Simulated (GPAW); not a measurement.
# Angle-resolved view of bilayer GeS, part 3 of 4

Wanted: the bands by layer, the work function or ionisation potential, and valence spectra of bilayer GeS.

GPAW 26.7.0; DFT, PBEsol, PAW datasets of GPAW, plane waves, scalar-relativistic.

So far, gap on the k-mesh (eV): step 3 (relaxation) 1.37.

### Step 4. Bands by layer

The main run: bands along the zone's path, each state's share in the top and middle regions, the DOS and the planar potential.

run.py

```python
import json
import numpy as np
from ase import Atoms
from ase.parallel import paropen
from gpaw import GPAW, PW, FermiDirac, Mixer, MixerDif, setup_paths

setup_paths.insert(0, '.')
atoms = Atoms(['Ge', 'S', 'S', 'Ge', 'Ge', 'S', 'S', 'Ge'],
              cell=[[3.646, 0.0, 0.0], [0.0, 4.299, 0.0], [0.0, 0.0, 22.92154]],
              scaled_positions=[[0.75, 0.880993, 0.667161], [0.25, 0.501855, 0.657043], [0.75, 0.000462, 0.564689], [0.25, 0.377455, 0.553409], [0.75, 0.622545, 0.446591], [0.25, 0.999538, 0.435311], [0.75, 0.498145, 0.342957], [0.25, 0.119007, 0.332839]],
              pbc=(True, True, True))
params = dict(mode=PW(420),
              xc='PBEsol',
              kpts={'size': (8, 6, 1), 'gamma': True},
              occupations=FermiDirac(0.02),
              nbands=-11,
              maxiter=200,
              txt='gs.txt',
              mixer=Mixer(0.05, 8, 80))
atoms.calc = calc = GPAW(**params)
atoms.get_potential_energy()
ef = calc.get_fermi_level()
nk, ns = len(calc.get_ibz_k_points()), calc.get_number_of_spins()
out = dict(free=atoms.get_potential_energy(force_consistent=True), ef=ef, nel=calc.get_number_of_electrons(), cell=atoms.cell[:], frac=atoms.get_scaled_positions(wrap=False),
           eig=[[calc.get_eigenvalues(k, s) for k in range(nk)] for s in range(ns)], forces=atoms.get_forces(apply_constraint=False))
out['v'] = calc.get_electrostatic_potential().mean(axis=(0, 1))
out['site_potential'] = calc.get_atomic_electrostatic_potentials()
dos = calc.dos(shift_fermi_level=False)
e = ef + np.arange(-30, 12, 0.05)
out['e'], out['dos'] = e - ef, dos.raw_dos(e, width=0.12)
kpts = [[0.5, 0.0, 0.0], [0.458333, 0.0, 0.0], [0.416667, 0.0, 0.0], [0.375, 0.0, 0.0], ..., [0.5, 0.041667, 0.0]]  # list cut here
bands = calc.fixed_density(kpts=kpts, symmetry='off', txt='bands.txt', convergence={'bands': -2})
out['band_e'] = [[bands.get_eigenvalues(k, s) for k in range(len(kpts))] for s in range(ns)]
bands.write('bands.gpw', mode='all')
with paropen('out.json', 'w') as f:
    json.dump(out, f, default=lambda a: a.tolist())
```

Started as:

```console
> gpaw-setup -f PBEsol Ge > setup.log
> gpaw-setup -f PBEsol S > setup.log
> OMP_NUM_THREADS=1 mpirun -n 4 gpaw python run.py > run.log
```

Numbers of over 12 decimals in the logs are rounded to 6 here.

Log:

```text
__  _  _
 | _ |_)|_||  |
 |__||  | ||/\| - 26.7.0

units:  Angstrom and eV
cores:  4
OpenMP: True

Versions:

Paths:

Git-hashes:

OMP_NUM_THREADS: 1

Environment variables:
  GPAW_CPUPY:          False
  GPAW_DEBUG:          False
  GPAW_MPI_BACKEND:    cgpaw
  GPAW_MPI_OPTIONS:    None
  GPAW_NO_C_EXTENSION: False
  GPAW_NO_GPU_MPI:     False
  GPAW_TRACE:          False
  GPAW_USE_GPUS:       False

Input parameters:
  mode=PW(ecut=420.0),
  kpts=MonkhorstPack(size=(8, 6, 1), gamma=True),
  maxiter=200,
  mixer=Pulay(name='pulay', nmaxold=8, beta=0.05, weight=80, sigma=0.015, g_ss=None),
  nbands=-11,
  occupations=Occupations(name='fermi-dirac', width=0.02, fixmagmom=False),
  xc=XC(name='PBEsol')

Diagonalizing LCAO Hamiltonian
Converting LCAO to pw mode
    .--------.
   /|        |
  / |        |
 *  |        |
 |  |        |
 |  |        |
 |  |        |
 |  |        |
 |  |        |
 |  |        |
 |  |     Ge |
 |  |S       |
 |  |        |
 |  |        |
 |  Ge       |
 |  |   S    |
 |  | S      |
 |  |     Ge |
 |  |        |
 |  |        |
 |  |    S   |
 |  Ge       |
 |  |        |
 |  |        |
 |  |        |
 |  |        |
 |  |        |
 |  |        |
 |  .--------.
 | /        /
 |/        /
 *--------*

Atoms  # Å, Bohr magnetons
|   | symbol |        x |        y |         z |    initial magnetic moments |
|---|--------|----------|----------|-----------|-----------------------------|
| 0 |     Ge | 2.734500 | 3.787389 | 15.292358 | ( 0.0000,  0.0000,  0.0000) |
| 1 |      S | 0.911500 | 2.157475 | 15.060437 | ( 0.0000,  0.0000,  0.0000) |
| 2 |      S | 2.734500 | 0.001986 | 12.943542 | ( 0.0000,  0.0000,  0.0000) |
| 3 |     Ge | 0.911500 | 1.622679 | 12.684987 | ( 0.0000,  0.0000,  0.0000) |
| 4 |     Ge | 2.734500 | 2.676321 | 10.236553 | ( 0.0000,  0.0000,  0.0000) |
| 5 |      S | 0.911500 | 4.297014 |  9.977998 | ( 0.0000,  0.0000,  0.0000) |
| 6 |      S | 2.734500 | 2.141525 |  7.861103 | ( 0.0000,  0.0000,  0.0000) |
| 7 |     Ge | 0.911500 | 0.511611 |  7.629182 | ( 0.0000,  0.0000,  0.0000) |

Unit cell  # Å
| periodic |        x |        y |         z |   lengths |    angles |
|----------|----------|----------|-----------|-----------|-----------|
|      yes | 3.646000 | 0.000000 |  0.000000 |  3.646000 | 90.000000 |
|      yes | 0.000000 | 4.299000 |  0.000000 |  4.299000 | 90.000000 |
|      yes | 0.000000 | 0.000000 | 22.921540 | 22.921540 | 90.000000 |

Number of symmetries: 2
Symmetry operations  # r_c * U_cc + t_c -> r_c
|   | kind |            matrix            |
|---|------|------------------------------|
| 0 |  E   |  1, 0, 0,  0, 1, 0,  0, 0, 1 |
| 1 |  i   | -1, 0, 0,  0,-1, 0,  0, 0,-1 |

BZ-sampling:
  Number of BZ points: 48
  Number of IBZ points: 26

  Monkhorst-Pack size: [8, 6, 1]
  Monkhorst-Pack shift: [0.0625, 0.083333, 0.0]

K-points  # in reciprocal-cell coordinates
|     |                                coordinates |     weight |
|-----|--------------------------------------------|------------|
|   0 | (  0.00000000,   0.00000000,   0.00000000) | 0.02083333 |
|   1 | (  0.00000000,   0.16666667,   0.00000000) | 0.04166667 |
|   2 | (  0.00000000,   0.33333333,   0.00000000) | 0.04166667 |
|   3 | (  0.00000000,   0.50000000,   0.00000000) | 0.02083333 |
|   4 | (  0.12500000,  -0.33333333,   0.00000000) | 0.04166667 |
|   5 | (  0.12500000,  -0.16666667,   0.00000000) | 0.04166667 |
|   6 | (  0.12500000,   0.00000000,   0.00000000) | 0.04166667 |
|   7 | (  0.12500000,   0.16666667,   0.00000000) | 0.04166667 |
|   8 | (  0.12500000,   0.33333333,   0.00000000) | 0.04166667 |
|   9 | (  0.12500000,   0.50000000,   0.00000000) | 0.04166667 |
| ... |                                            |            |
|  25 | (  0.50000000,   0.50000000,   0.00000000) | 0.02083333 |

Plane wave coefficients: 7108
Cutoff: 420.0 eV

Spin-components: 1 (collinear spins)
Bands:           31
Projectors:      40
Spin-degeneracy: 2
Datatype:        complex128

  Storage: CPU
  Wave functions: 90_671_776 bytes (22_667_944 per core)
  Projectors: 78_972_192 bytes (19_743_048 per core)

Parallelization:
  kpt:    4
  domain: 1
  band:   1

Density:
  Valence electrons: 40.0
  Components: 1
  Grid points: [ 18  21 112]
  Charge: 0.0  # |e|

Potential:
  Grid points: [ 18  21 112]

species:
  Ge:
    name:    Germanium
    Z:       32.0
    valence: 4
    core:    28
    charge:  0.0  # [|e|]
    compensation charges:
      type: gauss
      rc: 0.32  # [Å]
      lmax: 2
    cutoffs:
      filter: 1.77  # [Å]
      core: 3.42  # [Å]
    projectors
    | kind |    occ | energy [eV] | rcut [Å] |
    |------|--------|-------------|----------|
    |   4s |  2.000 |     -11.738 |    1.005 |
    |   4p |  2.000 |      -3.898 |    1.005 |
    |    s |        |      15.473 |    1.005 |
    |    p |        |      23.314 |    1.005 |
    |    d |        |       0.000 |    1.005 |

    Using partial waves for Ge as LCAO basis

  S:
    name:    Sulfur
    Z:       16.0
    valence: 6
    core:    10
    charge:  0.0  # [|e|]
    compensation charges:
      type: gauss
      rc: 0.24  # [Å]
      lmax: 2
    cutoffs:
      filter: 1.77  # [Å]
      core: 1.66  # [Å]
    projectors
    | kind |    occ | energy [eV] | rcut [Å] |
    |------|--------|-------------|----------|
    |   3s |  2.000 |     -17.192 |    0.974 |
    |   3p |  4.000 |      -6.978 |    0.979 |
    |    s |        |      10.020 |    0.974 |
    |    p |        |      20.234 |    0.979 |
    |    d |        |       0.000 |    0.900 |

    Using partial waves for S as LCAO basis

Reference energy: -271583.837072  # eV

eigensolver:
  PPCG
  Converge bands: occupied
  niter=2

density mixing:
  Pulay-Mixer
  Linear mixing parameters: 0.05
  Old densities: 8
  Fourier metric: weight=80, sigma=0.015

occupation numbers:
  Fermi-Dirac:
    width: 0.0200  # eV

poisson solver:
  ecut: 3360.0  # eV

xc functional:
  name: PBEsol with 2 nearest neighbor stencil

Initialization done in: 2.615 s

convergence criteria:
- Maximum [total energy] change in last 3 cyles: 0.0005 eV / valence electron
- Maximum integral of absolute [dens]ity change: 0.0001 electrons / valence electron
- Maximum integral of absolute [eigenst]ate change: 4e-08 eV^2 / valence electron
maximum number of iterations: 200

SCF iterations
|iter     |     time |      energy | eigst |  dens |
|---------|----------|-------------|-------|-------|
|iter:   1|       0s |  -39.896220 | -0.24 |       |
|iter:   2|       2s |  -39.773479 | -1.83 | -1.02 |
|iter:   3|       5s |  -39.258660 | -1.97 | -1.06 |
|iter:   4|       7s |  -39.246583 | -3.16 | -1.35 |
|iter:   5|       9s |  -39.210323 | -3.04 | -1.41 |
|iter:   6|      11s |  -39.210156 | -3.51 | -1.85 |
|iter:   7|      13s |  -39.206505c| -3.61 | -2.13 |
|iter:   8|      16s |  -39.204369c| -3.98 | -2.22 |
|iter:   9|      18s |  -39.204351c| -5.41 | -2.82 |
|iter:  10|      20s |  -39.204152c| -4.76 | -2.75 |
|iter:  11|      22s |  -39.204145c| -6.28 | -3.44 |
|iter:  12|      24s |  -39.204149c| -6.98 | -3.50 |
|iter:  13|      26s |  -39.204151c| -7.28 | -3.79 |
|iter:  14|      27s |  -39.204151c| -7.88c| -4.18c|

Converged in 14 steps
SCF loop duration: 29.075 s (2.077 s/step)
Energy contributions relative to reference atoms: (reference = -271583.837072)

Energy contributions:
  Kinetic:          48.426218
  Coulomb:         -49.345449
  Zero:              0.166376
  External:          0.000000
  Xc:              -38.451296
  Entropy:          -0.000000
  Spinorbit:         0.000000
  ----------------------------
  Free energy:     -39.204151
  Extrapolated:    -39.204151

dipole moment: (0.000455, 0.000537, 0.002861)  # |e|*Ang

Fermi level: 0.468
Eigenvalues  # (at kpt = [0.000, 0.000, 0.000])
| band index |      eig [eV] | occ [0-2] |
|------------|---------------|-----------|
|          0 |       -14.642 |     2.000 |
|        ... |               |           |
|         12 |        -3.468 |     2.000 |
|         13 |        -3.189 |     2.000 |
|         14 |        -2.115 |     2.000 |
|         15 |        -2.035 |     2.000 |
|         16 |        -1.697 |     2.000 |
|         17 |        -1.680 |     2.000 |
|         18 |        -0.650 |     2.000 |
|         19 |        -0.137 |     2.000 |
|         20 |         1.378 |     0.000 |
|         21 |         2.407 |     0.000 |
|         22 |         2.596 |     0.000 |
|         23 |         2.734 |     0.000 |
|         24 |         3.290 |     0.000 |
|         25 |         3.469 |     0.000 |
|         26 |         3.966 |     0.000 |
|         27 |         4.473 |     0.000 |
|        ... |               |           |
|         30 |         5.464 |     0.000 |

Gap: 1.386 eV
Transition (v -> c):
  (s=0, k=0, n=19, [0.00, 0.00, 0.00]) -> (s=0, k=18, n=20, [0.38, 0.00, 0.00])
Direct/indirect transitions are different
Direct gap: 1.515 eV
Transition at: (s=0, k=0, n=19, [0.00, 0.00, 0.00])

Forces  # eV/Ang
|        x |        y |        z |
|----------|----------|----------|
|  0.00000 | -0.01198 | -0.01896 |  # Ge   0
| -0.00000 |  0.01996 | -0.00399 |  # S    1
| -0.00000 | -0.01447 |  0.02046 |  # S    2
|  0.00000 |  0.01075 |  0.00373 |  # Ge   3
| -0.00000 | -0.01075 | -0.00373 |  # Ge   4
|  0.00000 |  0.01447 | -0.02046 |  # S    5
|  0.00000 | -0.01996 |  0.00399 |  # S    6
| -0.00000 |  0.01198 |  0.01896 |  # Ge   7

Force computation time: 0.346  # s
```

Elapsed: 2.2 min, on 4 MPI ranks of Intel Xeon Platinum 8488C (Sapphire Rapids), shared host; 8.7 min of CPU time.

Numbers from this step:

* free energy: -39.20 eV
* Fermi energy: 0.4683 eV
* gap on the k-mesh: 1.386 eV
* ionisation potential, upper face: 4.938 eV
* upper vacuum level less the lowest empty level (Kohn–Sham affinity): 3.603 eV
* ionisation potential, lower face: 4.938 eV
* gap on the path: 1.335 eV

A(k,E), total over k along the path and E. Zero: valence-band maximum.

Ten even steps from '_' (0.05 eV⁻¹) to '@' (5.75 eV⁻¹), each cell a mean:
```
::==--++++##**====++**++====**##++++==::--**%%##==++--==++::
++++**======++++**####++++****++==++------::..::==----::++++
******==--::..::::::--++++++******==::..________..----==--**
%%**--==--::........::--==----==--..______________..--++**##
--==--::......::......__........______________________::==--
____________________________________________________________
____________......______..........__________________________
____..::::--::::::::::--==========::________________________
..::====--::::::::--====----==++****--....______......::....
****==----::::..::--==--::--::....--++================++****
====--------==++**++++++++==--::....--==--==++++============
++======++++++++==----==**##@@@@++==------::::::::::::--==++
****++--::::......::--++**##++**++::--==::______..::==++++**
++==============++**####++--::--**++======......--==++++++++
**++++++++**++++++++==......----==++::--======++++++==++****
::----======------::......::......====..--++##**++==****--::
____..::::::::--::....::..________..++++==++++******==..____
______..::--++++==::..______________..====++**++==::________
________..==--::----..________________..::::....____________
______..--..______::::..____________________________________
______::..__________..::..__________________________________
____::..______________::::..________________________________
```
Columns: k along the path (Å⁻¹) from 0 to 3.18 (not evenly spaced); rows upwards: E (eV) from -7.09 to 3.48.

A(k,E), top over k along the path and E. Zero: valence-band maximum.

Ten even steps from '0' (0.02 eV⁻¹) to '9' (2.31 eV⁻¹), each cell a mean:
```
243556644554446754323576453442
555433456775454445333212333245
555321122224445554210000033435
753332111123333320000000003467
333211121110111100000000000233
000000000000000000000000000000
000000000000111110000000000000
000122222222344442000000000000
123432222234334556311000011211
654322212343222112433333334456
333323455544442211233444334443
544445544334679944322212222345
665322111235665652342000124455
544444445676532264334101344445
555556555541112345234445544565
233344333210111114412566545532
001211222111100001454555554100
000113443210000000144454420000
000013223210000000012111000000
000121000121000000000000000000
000210000012100000000000000000
002100000001110000000000000000
```
Columns: k along the path (Å⁻¹) from 0 to 3.18 (not evenly spaced); rows upwards: E (eV) from -7.09 to 3.48.

A(k,E), middle over k along the path and E. Zero: valence-band maximum.

Values in eV⁻¹, 12 rows by 16 columns, each cell a mean:
```
0.68 0.67 0.71 0.78 0.69 0.90 0.84 0.86 0.84 0.64 0.47 0.70 0.78 0.54 0.50 0.70
0.96 0.69 0.53 0.33 0.37 0.45 0.73 0.84 0.87 0.45 0.17 0.09 0.09 0.37 0.54 0.85
0.59 0.48 0.22 0.20 0.21 0.19 0.22 0.36 0.25 0.07 0.04 0.04 0.04 0.06 0.36 0.61
0.10 0.12 0.18 0.26 0.24 0.15 0.21 0.27 0.21 0.09 0.05 0.04 0.04 0.05 0.08 0.10
0.24 0.58 0.59 0.49 0.52 0.63 0.63 0.58 0.75 0.65 0.27 0.15 0.15 0.23 0.31 0.22
1.00 0.60 0.47 0.56 0.64 0.75 0.62 0.46 0.27 0.49 0.73 0.85 0.87 0.78 0.82 1.02
0.78 0.67 0.59 0.50 0.43 0.41 0.70 0.99 0.88 0.55 0.52 0.31 0.30 0.38 0.55 0.72
0.78 0.64 0.55 0.57 0.65 0.81 0.65 0.50 0.70 0.68 0.66 0.35 0.33 0.64 0.74 0.84
0.42 0.58 0.58 0.54 0.49 0.27 0.28 0.30 0.31 0.61 0.40 0.76 0.80 0.76 0.77 0.44
0.06 0.16 0.40 0.79 0.70 0.33 0.14 0.05 0.05 0.22 0.69 0.85 0.88 0.56 0.14 0.05
0.02 0.09 0.46 0.23 0.28 0.39 0.10 0.03 0.03 0.05 0.13 0.16 0.12 0.06 0.03 0.02
0.02 0.33 0.14 0.04 0.04 0.19 0.31 0.13 0.08 0.11 0.09 0.03 0.03 0.02 0.02 0.01
```
Columns: k along the path (Å⁻¹) from 0 to 3.18 (not evenly spaced); rows upwards: E (eV) from -7.09 to 3.48.

(Continued in part 4 of 4.)

[Logs are printed without paths, hosts, clocks, repeated set-up lines and the standing remarks that a program may print on its own settings, such as how far it seeks lower states.]

[Hosts, paths, dates, database ids (printed as entryN), source tags and the programs' standing remarks are cut or masked in the printed files.]

[Maps of the electrostatic potential energy from the unnamed code leave out the sawtooth potential of an applied field or a dipole correction, so their vacuum need not be flat; work functions include it.]
